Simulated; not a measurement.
# CaMn2P2: parallel and opposed starts, part 2 of 2

Does CaMn2P2 prefer parallel or opposed moments?

Plane-wave spin-polarised DFT; first run at PBE; each input names its own settings.

So far, largest site moment (μB): step 2 (start 1: ferro ++) 1.83; step 3 (order 2, typed as antiferro +−) 2.27; step 4 (order 3, typed as antiferro q=(0,0,1/2) +−+−) 1.88; step 5 (run 4 (antiferro q=(0,1/2,0) +−+−)) 1.91.

### Step 6. Run 5 (antiferro q=(0,1/2,0) +−−+)

Level of this step: PBE; plane-wave spin-polarised DFT, collinear, default PAW files, self-consistent single point.

The density is converged from the given moments; the state reached depends on that start.

This order needs a doubled cell of 10 atoms.

input.yaml

```yaml
crystal:
  lattice:
    - [3.7945547274, 0.0, 0.0]
    - [-3.7945547274, 6.57236158, 0.0]
    - [0.0, 0.0, 6.781744]
  atoms:
    - { symbol: Ca, position: [0.0, 0.0, 0.0] }
    - { symbol: Ca, position: [0.0, 0.5, 0.0] }
    - { symbol: Mn, position: [0.33333333, 0.333333335, 0.61665], spin: 3.5 }
    - { symbol: Mn, position: [0.33333333, 0.833333335, 0.61665], spin: -3.5 }
    - { symbol: Mn, position: [0.66666667, 0.166666665, 0.38335], spin: -3.5 }
    - { symbol: Mn, position: [0.66666667, 0.666666665, 0.38335], spin: 3.5 }
    - { symbol: P, position: [0.66666667, 0.166666665, 0.718005] }
    - { symbol: P, position: [0.66666667, 0.666666665, 0.718005] }
    - { symbol: P, position: [0.33333333, 0.333333335, 0.281995] }
    - { symbol: P, position: [0.33333333, 0.833333335, 0.281995] }
magnetization:
  spin_polarized: true
kpoints:
  mp_grid: { grid: [10, 5, 6] }
hamiltonian:
  xc: pbe
scf:
  occupations: { method: fermi_dirac, width: 0.15 }
  lower_state_search: "off"
checkpoint:
  write: ground.run
  compress: false
  write_wavefunctions: false
  write_every: 100000
```

Launch:

```console
$ dft run input.yaml --threads 4 --pin off --max-ram 8192MiB --backend cpu --events-out ev --progress --plain --runs-dir out
```

Numbers of over 12 decimals in the logs are rounded to 6 here.

Output:

```text
[...]
Crystal: 10 atoms, lattice volume = 169.131 Å³
Basis set: ecut = 420 eV, 3291 PW (Γ)
Bands: 70, of which v1, the nominal top of the filled ones, is band 50 counted from 1 (49 counted from 0)
Symmetry: 4 space group operations
[...]
k-points: 96 of 300
[...]
Starting moments: Σ|m| = 14 μB on 4 of 10 sites
[...]
Free energy (F): -22258.938918 eV
[...]
Internal energy: -22258.297516 eV  (E = F + TS)
E sigma→0 (E₀):  -22258.618217 eV
Entropy (-TS):   -0.641401 eV (-64.140 meV/atom)
Fermi energy:    11.099464 eV
[...]
[key lines of the parts left out:]
SCF converged after 14 iterations
Magnetization: 0.0000 μB (50.0000 up, 50.0000 down)
```

Run time: 30 s. Hardware: 4 threads of Arm Neoverse V1, shared host; peak memory 1.5 GiB; 2 min of CPU time.

The run ends antiferromagnetic, with moments up to 2.00 μB, 7.93 meV an atom above the first run in free energy.

### Step 7. Order 6, typed as antiferro q=(0,1/2,1/2) +−+−

This order needs a doubled cell of 10 atoms.

This run holds the same structure in another cell (c 6.782 → 7.771 Å, α 90.0 → 60.8°, β 90.0 → 104.1°).

input.yaml, the sections that differ from step 6:

```yaml
crystal:
  lattice:
    - [3.7945547274, 0.0, 0.0]
    - [-3.7945547274, 6.57236158, 0.0]
    - [-1.8972773637, 3.28618079, 6.781744]
  atoms:
    - { symbol: Ca, position: [0.0, 0.0, 0.0] }
    - { symbol: Ca, position: [0.0, 0.5, 0.0] }
    - { symbol: Mn, position: [0.33333333, 0.025008335, 0.61665], spin: 3.5 }
    - { symbol: Mn, position: [0.33333333, 0.525008335, 0.61665], spin: -3.5 }
    - { symbol: Mn, position: [0.66666667, 0.974991665, 0.38335], spin: 3.5 }
    - { symbol: Mn, position: [0.66666667, 0.474991665, 0.38335], spin: -3.5 }
    - { symbol: P, position: [0.66666667, 0.807664165, 0.718005] }
    - { symbol: P, position: [0.66666667, 0.307664165, 0.718005] }
    - { symbol: P, position: [0.33333333, 0.192335835, 0.281995] }
    - { symbol: P, position: [0.33333333, 0.692335835, 0.281995] }
kpoints:
  mp_grid: { grid: [10, 10, 10] }
# magnetization, hamiltonian, scf, checkpoint: as in step 6
```

Output:

```text
[...]
Crystal: 10 atoms, lattice volume = 169.131 Å³
Basis set: ecut = 420 eV, 3295 PW (Γ)
Bands: 70, of which v1, the nominal top of the filled ones, is band 50 counted from 1 (49 counted from 0)
Symmetry: 4 space group operations
[...]
k-points: 282 of 1000
[...]
Starting moments: Σ|m| = 14 μB on 4 of 10 sites
[...]
Free energy (F): -22258.940674 eV
[...]
Internal energy: -22258.353299 eV  (E = F + TS)
E sigma→0 (E₀):  -22258.646987 eV
Entropy (-TS):   -0.587374 eV (-58.737 meV/atom)
Fermi energy:    11.040562 eV
[...]
[key lines of the parts left out:]
SCF converged after 14 iterations
Magnetization: 0.0000 μB (50.0000 up, 50.0000 down)
```

Wall time 72 s (4 threads); peak memory 3.3 GiB; 4.7 min of CPU time.

The run ends antiferromagnetic, with moments up to 1.95 μB, 7.76 meV an atom above the first run in free energy.

### Step 8. Ranking

Lowest of the starts tried; no proof of the ground state. Ranking, by row:

```
                 typed order        final state  order kept  energy over the lowest (meV an atom)  energy (meV a magnetic atom)  largest moment (μB)  net moment (μB a cell)  atoms
  antiferro q=(0,0,1/2) +-+-  antiferromagnetic         yes                                     0                             0                 1.88                       0     10
                antiferro +-  antiferromagnetic         yes                                 1.736                         4.339                2.273                       0      5
                    ferro ++      ferromagnetic         yes                                 5.705                         14.26                1.829                   3.816      5
antiferro q=(0,1/2,1/2) +-+-  antiferromagnetic         yes                                 13.46                         33.65                1.946                       0     10
  antiferro q=(0,1/2,0) +--+  antiferromagnetic         yes                                 13.64                         34.09                2.004                       0     10
  antiferro q=(0,1/2,0) +-+-  antiferromagnetic         yes                                 15.87                         39.67                1.911                       0     10
```

### Step 9. Check by the couplings

Couplings from a run on the lowest state (constrained moments), the nearest shells, then any above a tenth of the largest J:

```
 pair  distance (Å)  mean J (meV)  range within the shell (meV)
Mn–Mn          2.70         0.413                             0
Mn–Mn          3.79          1.92                             0
Mn–Mn          4.66          3.41                             0
Mn–Mn          5.64        -0.657                             0
Mn–Mn          6.01         0.200                             0
Mn–Mn          6.57         0.233                             0
Mn–Mn          6.78        -0.660                             0
Mn–Mn          6.80        -0.283                             0
Mn–Mn          8.06        -0.428                             0
Mn–Mn          9.44        -0.175                          0.42
```

With E = −Σ J e·e over ordered pairs, summed pair by pair out to 9.68 Å, the orders cost (meV a magnetic atom):

```
                 typed order  self-consistent  from the couplings
  antiferro q=(0,0,1/2) +-+-              0.0                 0.0
                antiferro +-              4.3                29.6
                    ferro ++             14.3                15.5
antiferro q=(0,1/2,1/2) +-+-             33.7                46.0
  antiferro q=(0,1/2,0) +--+             34.1                28.3
  antiferro q=(0,1/2,0) +-+-             39.7                44.4
```

### Step 10. What came out

```json
{
  "lowest state found": "antiferromagnetic (typed antiferro q=(0,0,1/2) +−+−)",
  "largest site moment in that state": "1.88 μB",
  "net moment a cell in that state": "0 μB",
  "next state": "antiferromagnetic, 4.34 meV a magnetic atom higher"
}
```

Of the runs that finished, the antiferromagnetic state from the start «antiferro q=(0,0,1/2) +−+−» lies lowest, with moments up to 1.88 μB, 4.3 meV a magnetic atom below the next, another antiferromagnetic state. The couplings rank the orders otherwise than the self-consistent runs; why was not tested. These are free energies at a smearing of 0.15 eV; extrapolated to zero width the step to the next state is 9.96 meV a magnetic atom.

What this leaves open: The k meshes of the cells are not all equivalent, which blurs small differences. Only free energies at a smearing of 0.15 eV are compared; with states at the Fermi level the differences shift at zero width. Only 6 distinct collinear end states were compared; further patterns, canted and longer-period orders are not in the ranking. The cell is a computed entry of a database, at its computed volume; whether it is the phase that this substance takes at low temperature was not checked, so the results belong to this structure alone. The program's own search for lower states was off in the run that this rests on.

[Logs and program files are shortened in this print: banners, set-up blocks, solver, clock and traceback lines can be left out without a mark of their own.]

[Logs are printed without paths, hosts, clocks, repeated set-up lines and the standing remarks that a program may print on its own settings, such as how far it seeks lower states.]

[Hosts, paths, dates, database ids (printed as entryN), source tags and the programs' standing remarks are cut or masked in the printed files.]

[Where a cell is said to come from a database of computed structures, the database is the Materials Project.]
